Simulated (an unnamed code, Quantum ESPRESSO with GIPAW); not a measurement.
# Solid-state NMR of CSO by GIPAW

Aim: the magnetic shielding tensor of every site in CSO and the field gradients at its nuclei.

Method: DFT, PBEsol, plane-wave PAW (pslibrary 1.0.0 recipes), scalar-relativistic, GIPAW; a patched development version of the program, in Quantum ESPRESSO with GIPAW 8.0dev (patched build).

### Step 1. Starting point

It takes space group R3m (No. 160, trigonal). The conventional cell has a = 6.588 Å, b = 6.588 Å, c = 6.071 Å, α = 90.00°, β = 90.00°, γ = 120.00°. S has 1 C at 1.56 Å nearest. Nearest to O lie 1 C at 1.17 Å. C has 1 O at 1.17 Å and 1 S at 1.56 Å nearest. Farther neighbours and most contacts between anions are not listed.

The cell is a computed entry of the Materials Project; it need not be the form that is stable at ambient conditions.

This structure had its atoms relaxed beforehand (DFT, PBEsol, plane-wave PAW (pslibrary 1.0.0 recipes), Quantum ESPRESSO with GIPAW), starting from the database entry, since shieldings follow bond lengths closely.

### Step 2. Ground state

GIPAW is a response on top of the ground state, so the wavefunctions come first. Their errors pass straight into the induced current, hence the tight threshold. No empty states are asked for: the response is solved without them. The mesh has a spacing of 0.38 Å⁻¹ at most. The PAW files were made with ld1.x from the pslibrary 1.0.0 recipes, with GIPAW reconstruction switched on.

The input, scf.in:

```
&control
  calculation = 'scf'
  prefix = 'x'
  outdir = './tmp/'
  pseudo_dir = './'
/
&system
  ibrav = 0
  nat = 3
  ntyp = 3
  ecutwfc = 55
  ecutrho = 330
  nbnd = 8
/
&electrons
  conv_thr = 1.0d-10
  mixing_beta = 0.7
  electron_maxstep = 100
/
ATOMIC_SPECIES
  S 32.060 S.pbesol-n-kjpaw_psl.1.0.0-gipaw.UPF
  O 15.999 O.pbesol-n-kjpaw_psl.1.0.0-gipaw.UPF
  C 12.011 C.pbesol-n-kjpaw_psl.1.0.0-gipaw.UPF
CELL_PARAMETERS angstrom
  3.29398903 1.90178545 2.02351958
  -3.29398903 1.90178545 2.02351958
  0.00000000 -3.80357090 2.02351958
ATOMIC_POSITIONS crystal
  S 0.54085709 0.54085709 0.54085709
  O 0.99113816 0.99113816 0.99113816
  C 0.79820475 0.79820475 0.79820475
K_POINTS automatic
  4 4 4 0 0 0
```

Command:

```
mpirun -np 4 pw.x -nk 4 -in scf.in > scf.out
```

Log:

```text
using ibrav=0 with symmetry is DISCOURAGED, use correct ibrav instead

     bravais-lattice index     =            0
     lattice parameter (alat)  =       8.1416  a.u.
     unit-cell volume          =     513.2618 (a.u.)^3
     number of atoms/cell      =            3
     number of atomic types    =            3
     number of electrons       =        16.00
     number of Kohn-Sham states=            8
     kinetic-energy cutoff     =      55.0000  Ry
     charge density cutoff     =     330.0000  Ry
     scf convergence threshold =      1.0E-10
     mixing beta               =       0.7000
     number of iterations used =            8  plain     mixing
     Exchange-correlation= SLA-PW-PSX-PSC
                           (   1   4  10   8   0   0   0)
[...]
S                 6.00    32.06000     S ( 1.00)
     O                 6.00    15.99900     O ( 1.00)
     C                 4.00    12.01100     C ( 1.00)

      6 Sym. Ops. (no inversion) found
[...]
number of k points=    13
[...]
Dense  grid:    51905 G-vectors     FFT dimensions: (  48,  48,  48)

     Smooth grid:    28279 G-vectors     FFT dimensions: (  40,  40,  40)

     Check: negative core charge=   -0.000005

     Initial potential from superposition of free atoms

     starting charge      15.9999, renormalised to      16.0000
     Starting wfcs are   12 randomized atomic wfcs

     Self-consistent Calculation

     iteration #  1     ecut=    55.00 Ry     beta= 0.70
     Davidson diagonalization with overlap
     ethr =  1.00E-02,  avg # of iterations =  2.0

     total energy              =    -124.03193716 Ry
     estimated scf accuracy    <       0.26408986 Ry

     iteration #  2     ecut=    55.00 Ry     beta= 0.70
     Davidson diagonalization with overlap
     ethr =  1.65E-03,  avg # of iterations =  7.0

     total energy              =    -124.15459907 Ry
     estimated scf accuracy    <       0.55286928 Ry

     iteration #  3     ecut=    55.00 Ry     beta= 0.70
     Davidson diagonalization with overlap
     ethr =  1.65E-03,  avg # of iterations =  2.0

     total energy              =    -124.05556365 Ry
     estimated scf accuracy    <       0.17365002 Ry

[...]
total energy              =    -124.22241271 Ry
[...]
iteration # 44     ecut=    55.00 Ry     beta= 0.70
     Davidson diagonalization with overlap
     ethr =  3.04E-11,  avg # of iterations =  1.8

     total energy              =    -124.22241270 Ry
     estimated scf accuracy    <       0.00000003 Ry

     iteration # 45     ecut=    55.00 Ry     beta= 0.70
     Davidson diagonalization with overlap
     ethr =  3.04E-11,  avg # of iterations =  8.2

     End of self-consistent calculation
     [one-electron energies left out]

!    total energy              =    -124.22241270 Ry
     total all-electron energy =     -1023.002621 Ry
     estimated scf accuracy    <          8.5E-11 Ry

     The total energy is the sum of the following terms:
     one-electron contribution =     -41.96276145 Ry
     hartree contribution      =      26.28802226 Ry
     xc contribution           =     -16.66607392 Ry
     ewald contribution        =     -31.91614252 Ry
     one-center paw contrib.   =     -59.96545708 Ry

     convergence has been achieved in  45 iterations
[...]
JOB DONE.
```

It converged in 45 cycles to an estimated accuracy of 9e-11 Ry, on 13 irreducible k-points.

### Step 3. GIPAW: job nmr

The job finds the current that a weak uniform field induces (applied as a long wave, q_gipaw) and the field that this current makes at each nucleus. On atoms with p or d valence electrons much of the paramagnetic part arises close to the nucleus, where the PAW partial waves rebuild the true states. pawproj makes the reconstruction use the PAW data sets' own projectors.

The input, nmr.in:

```
&inputgipaw
  job = 'nmr'
  prefix = 'x'
  tmp_dir = './tmp/'
  restart_mode = 'from_scratch'
  verbosity = 'low'
  q_gipaw = 0.01
  spline_ps = .true.
  conv_threshold = 1.0d-11
  use_nmr_macroscopic_shape = .false.
  pawproj(1) = .true.
  pawproj(2) = .true.
  pawproj(3) = .true.
/
```

Command:

```
mpirun -np 4 gipaw.x -in nmr.in > nmr.out
```

Log:

```text
[banner, memory and clock lines left out]
[a note of our patched build left out]

     Parallelizing q-star over 1 images

     IMPORTANT: XC functional enforced from input :
     Exchange-correlation= PBESOL
                           (   1   4  10   8   0   0   0)
     Any further DFT definition will be discarded
     Please, verify this is what you really want

     Check: negative core charge=   -0.000005
[...]
WARNING: some symmetry operations do not permute x, y and z, so the susceptibility and the shape term are
     wrong: all shieldings move alike (in wurtzite BN nosym gave 13 and 6 ppm more at 3 and 6 points an axis).
     Run pw.x with nosym, and raise the mesh until the susceptibility stays

     alpha_pv=     42.3895 eV

     spline_ps is .false., expect some extrapolation errors

     q-space interpolation up to    66.00 Rydberg

     GIPAW job: nmr
     NMR macroscopic correction: no
[...]
Computing the magnetic susceptibility     isolve=0    ethr=  0.1000E-10
     Starting from scratch
     k-point #    1 of    13      pool #  1
[...]
End of magnetic susceptibility calculation

     f-sum rule (1st term):
           -15.9777          0.0000         -0.0000
             0.0000        -15.9777         -0.0000
             0.0000          0.0000        -16.0064

     f-sum rule (2nd term):
            -0.3048          0.0000          0.0000
             0.0000         -0.3048         -0.0000
            -0.0000         -0.0000         -0.2763

     f-sum rule (should be   -16.2820):
           -16.2824          0.0000         -0.0000
             0.0000        -16.2824         -0.0000
            -0.0000         -0.0000        -16.2827

[... susceptibilities left out ...]
     Contributions to the NMR chemical shifts: -------------------------------

     Macroscopic shape contribution in ppm:                    0.00
             0.0000          0.0000          0.0000
             0.0000          0.0000          0.0000
             0.0000          0.0000          0.0000

     Core contribution in ppm:

     Atom  1  S   pos: (  0.000000  0.000000  0.762081)  core sigma:         978.84
     Atom  2  O   pos: (  0.000000  0.000000  1.396539)  core sigma:         270.50
     Atom  3  C   pos: (  0.000000  0.000000  1.124691)  core sigma:         199.99

     Bare contribution in ppm:

     Atom  1  S   pos: (  0.000000  0.000000  0.762081)  bare sigma:          50.72
[...]
Atom  2  O   pos: (  0.000000  0.000000  1.396539)  bare sigma:          12.97
[...]
Atom  3  C   pos: (  0.000000  0.000000  1.124691)  bare sigma:         -67.84
[...]
Diamagnetic contribution in ppm:

     Atom  1  S   pos: (  0.000000  0.000000  0.762081)  dia sigma:          -5.59
[...]
Atom  2  O   pos: (  0.000000  0.000000  1.396539)  dia sigma:          17.12
[...]
Atom  3  C   pos: (  0.000000  0.000000  1.124691)  dia sigma:           4.51
[...]
Paramagnetic contribution in ppm:

     Atom  1  S   pos: (  0.000000  0.000000  0.762081)  para sigma:        -415.21
[...]
Atom  2  O   pos: (  0.000000  0.000000  1.396539)  para sigma:         -30.76
[...]
Atom  3  C   pos: (  0.000000  0.000000  1.124691)  para sigma:         -99.11
[...]
Paramagnetic US occ-occ contribution in ppm:

     Atom  1  S   pos: (  0.000000  0.000000  0.762081)  para_oo sigma:          -6.04
[...]
Atom  2  O   pos: (  0.000000  0.000000  1.396539)  para_oo sigma:          -3.18
[...]
Atom  3  C   pos: (  0.000000  0.000000  1.124691)  para_oo sigma:          -1.10
[...]
Paramagnetic US L_R Q_R contribution in ppm:

     Atom  1  S   pos: (  0.000000  0.000000  0.762081)  para_lq sigma:         119.45
[...]
Atom  2  O   pos: (  0.000000  0.000000  1.396539)  para_lq sigma:        -214.23
[...]
Atom  3  C   pos: (  0.000000  0.000000  1.124691)  para_lq sigma:         -26.12
[...]
Total NMR chemical shifts in ppm: ---------------------------------------
     (adopting the Simpson convention for anisotropy and asymmetry)-----------

     Atom  1  S   pos: (  0.000000  0.000000  0.762081)  Total sigma:         722.17
           571.7284         -0.0000         -0.0000
            -0.0000        571.7284         -0.0000
            -0.0000         -0.0000       1023.0547

     S       1    anisotropy:    451.33    eta:    0.0000
[...]
Atom  2  O   pos: (  0.000000  0.000000  1.396539)  Total sigma:          52.43
          -114.8103          0.0000          0.0000
            -0.0000       -114.8103          0.0000
            -0.0000          0.0000        386.8968

     O       2    anisotropy:    501.71    eta:    0.0000
[...]
Atom  3  C   pos: (  0.000000  0.000000  1.124691)  Total sigma:          10.32
          -120.6460         -0.0000         -0.0000
            -0.0000       -120.6460         -0.0000
            -0.0000         -0.0000        272.2607

     C       3    anisotropy:    392.91    eta:    0.0000
[...]
```

The f-sum rule is met to 7.0e-4 of 16.3 (0.004 %). Converged shieldings require that this miss be small, but a small miss does not prove them. gipaw.x warns that with these symmetry operations the susceptibility and the shape term are unreliable; the other terms are not touched.

From the symmetric part of each tensor, with principal values σ11 ≤ σ22 ≤ σ33: σ_iso is their mean, the span is σ33 − σ11 and the skew 3(σ_iso − σ22)/span. (gipaw.x prints an anisotropy in another convention.)

| site | atom no. | atoms in cell | σ_iso (ppm) | span (ppm) | skew |
| --- | --- | --- | --- | --- | --- |
| S | 1 | 1 | 722.2 | 451.3 | 1.00 |
| O | 2 | 1 | 52.4 | 501.7 | 1.00 |
| C | 3 | 1 | 10.3 | 392.9 | 1.00 |

The macroscopic shape term is switched off. For a spherical sample the valence susceptibility of this run would add about 7 ppm to every site, a rough estimate, since the susceptibility converges slowly and lacks part of the PAW terms, above all in hexagonal and trigonal cells. Differences within the crystal don't depend on it, but shieldings of different compounds can't be compared to better than a few ppm without it.

An axis of order three or more runs through S, O and C, so two principal values coincide and the skew is ±1. In this run the largest span is that of O (site symmetry 3m), with principal values -114.8, -114.8 and 386.9 ppm. On S the most shielded direction lies along its short bond to C: a field along the bond can't mix the bonding orbital with those across it, so the paramagnetic term is smallest there. On O the most shielded direction lies along its short bond to C: a field along the bond can't mix the bonding orbital with those across it, so the paramagnetic term is smallest there.

### Step 4. Electric field gradients

17O and 33S have a quadrupole moment, which couples to the field gradient and broadens the lines. The gradient is a property of the ground-state density and needs no response; it is taken from a second code that counts the whole PAW charge. C_Q = eQV_zz/h, with Q = -0.02558 barn for 17O, -0.0694 barn for 33S.

This step: DFT, PBEsol, plane-wave PAW, default files (PAW set soft_2), scalar-relativistic, field gradients (unnamed code), on the same atoms.

The input, input.yaml:

```yaml
crystal:
  lattice:
    - [3.2939890256, 1.9017854506, 2.0235195782]
    - [-3.2939890256, 1.9017854506, 2.0235195782]
    - [0.0, -3.8035709013, 2.0235195782]
  atoms:
    - { symbol: S, position: [0.5408570852, 0.5408570852, 0.5408570852] }
    - { symbol: O, position: [0.9911381607, 0.9911381607, 0.9911381607] }
    - { symbol: C, position: [0.798204754, 0.798204754, 0.798204754] }
kpoints:
  mp_grid: { grid: [4, 4, 4] }
scf:
  occupations: { method: fixed }
hamiltonian:
  xc: pbesol
  pseudopotentials: { kind: paw, frozen_core: stored }
output:
  forces: false
  stress: false
  efg: { quadrupole_moments_barn: { S: -0.0694, O: -0.02558 } }
```

Command:

```
dft run input.yaml --threads 4 --pin off --max-ram 8192MiB --backend cpu --events-out ev --progress --plain --runs-dir out
```

Log:

```text
[... set-up, SCF cycles and energies left out ...]
--- PAW observables at the nuclei: V_zz in 10²¹ V/m², potentials from the cell's mean, atoms counted from 1 ---
  atom   1  S  V_zz =   +15.675599   η = 0.0000   by run symmetry: allowed   C_q = -26.3050 MHz
  atom   2  O  V_zz =    +3.657626   η = 0.0000   by run symmetry: allowed   C_q = -2.2623 MHz
  atom   3  C  V_zz =    -3.141733   η = 0.0000   by run symmetry: allowed
[the lines on potentials at the nuclei are left out]
```

Wall time 0.56 s (4 threads); peak memory 0.35 GiB.

The coupling of 33S on S (spin 3/2, C_Q -26.30 MHz) is strong: ν_Q = 3C_Q/[2I(2I−1)] reaches 43 % of the Zeeman splitting at 9.4 T. Second-order theory fails there; such lines are recorded static at high field, or by NQR.

### Step 5. NMR parameters by site

A shielding is counted from the bare nucleus and a shift from a reference compound, with the opposite sign. Here the reference is a mean over several measured solids, with the slope held at one.

To turn shieldings into shifts, lines fitted to measured solids are used. 13C: δ = (162.2 − σ), zero at TMS, fitted to 6 measured values, from C, KHCO3, Li2CO3, MgCO3, Na2CO3 and SiC, with a scatter of 0.77 ppm r.m.s., on σ without the shape term. Kinds of site that fitted badly were split off after the misses were seen, so the scatter is that of the points kept.

Covalently bonded atoms count as neighbours within 1.18 times the sum of their radii. Otherwise a cation's neighbours lie within 1.2 times its shortest bond (1.3 for large cations, each anion's radius taken off where they differ), and an anion's are the cations that count it.

| site | atom no. | atoms in cell | surroundings | bonds (Å) | δ_iso (ppm) | C_Q (MHz) | η_Q |
| --- | --- | --- | --- | --- | --- | --- | --- |
| S | 1 | 1 | bound to C | 1.562 | - | -26.3 | 0.00 |
| O | 2 | 1 | bound to C | 1.171 | - | -2.26 | 0.00 |
| C | 3 | 1 | COS | 1.17 to 1.56 | 151.9 | - | - |

Simulated spectrum: 13C MAS at 40 kHz, 23.5 T (251.6 MHz), lines broadened by 1.6 ppm; rigid lattice, with dipolar and J couplings left out. Lines over 1.5 % of the strongest (ppm: area): 469.8: 0.02, 310.9: 0.26, 151.9: 1.00, -7.0: 0.16, -166.0: 0.06. Spinning sidebands lie 159.0 ppm apart.

Simulated spectrum: 17O fast MAS, 20 T (115.5 MHz), central transition to second order, lines broadened by 1.5 ppm; the axis counts ppm from the isotropic position of O, as −Δσ; rigid lattice, with dipolar and J couplings and satellite transitions left out.

offset (ppm), intensity and a bar:
```
      5.4       0.00 
      4.8       0.00 
      4.3       0.01 
      3.8       0.01 
      3.3       0.01 
      2.7       0.01 
      2.2       0.02 
      1.7       0.02 #
      1.2       0.03 #
      0.6       0.07 ##
      0.1       0.19 ######
     -0.4       0.52 ###############
     -1.0       0.89 ###########################
     -1.4       1.00 ##############################
     -1.5       1.00 ##############################
     -2.0       0.94 ############################
     -2.5       0.90 ###########################
     -3.1       0.90 ###########################
     -3.6       0.76 #######################
     -4.1       0.46 ##############
     -4.6       0.24 #######
     -5.1       0.15 ####
     -5.7       0.09 ###
     -6.2       0.05 #
     -6.7       0.02 #
     -7.2       0.01 
     -7.8       0.01 
     -8.3       0.01 
     -8.8       0.01 
     -9.3       0.00 
     -9.9       0.00 
    -10.4       0.00 
    -10.9       0.00 
    -11.5       0.00 
    -12.0       0.00
```

Most prominent maxima (ppm: height): -1.4: 1.00.

(Continued in part 2 of 2.)

[Banner, clock, file and message-heading lines were taken out of the pw.x and gipaw.x logs.]

[Logs are printed without paths, hosts, clocks, repeated set-up lines and the standing remarks that a program may print on its own settings, such as how far it seeks lower states.]

[Hosts, paths, dates, database ids (printed as entryN), source tags and the programs' standing remarks are cut or masked in the printed files.]

[Where no reference line passes its bar on scatter, no shift is given, so a measured shift of this compound may stand uncompared.]
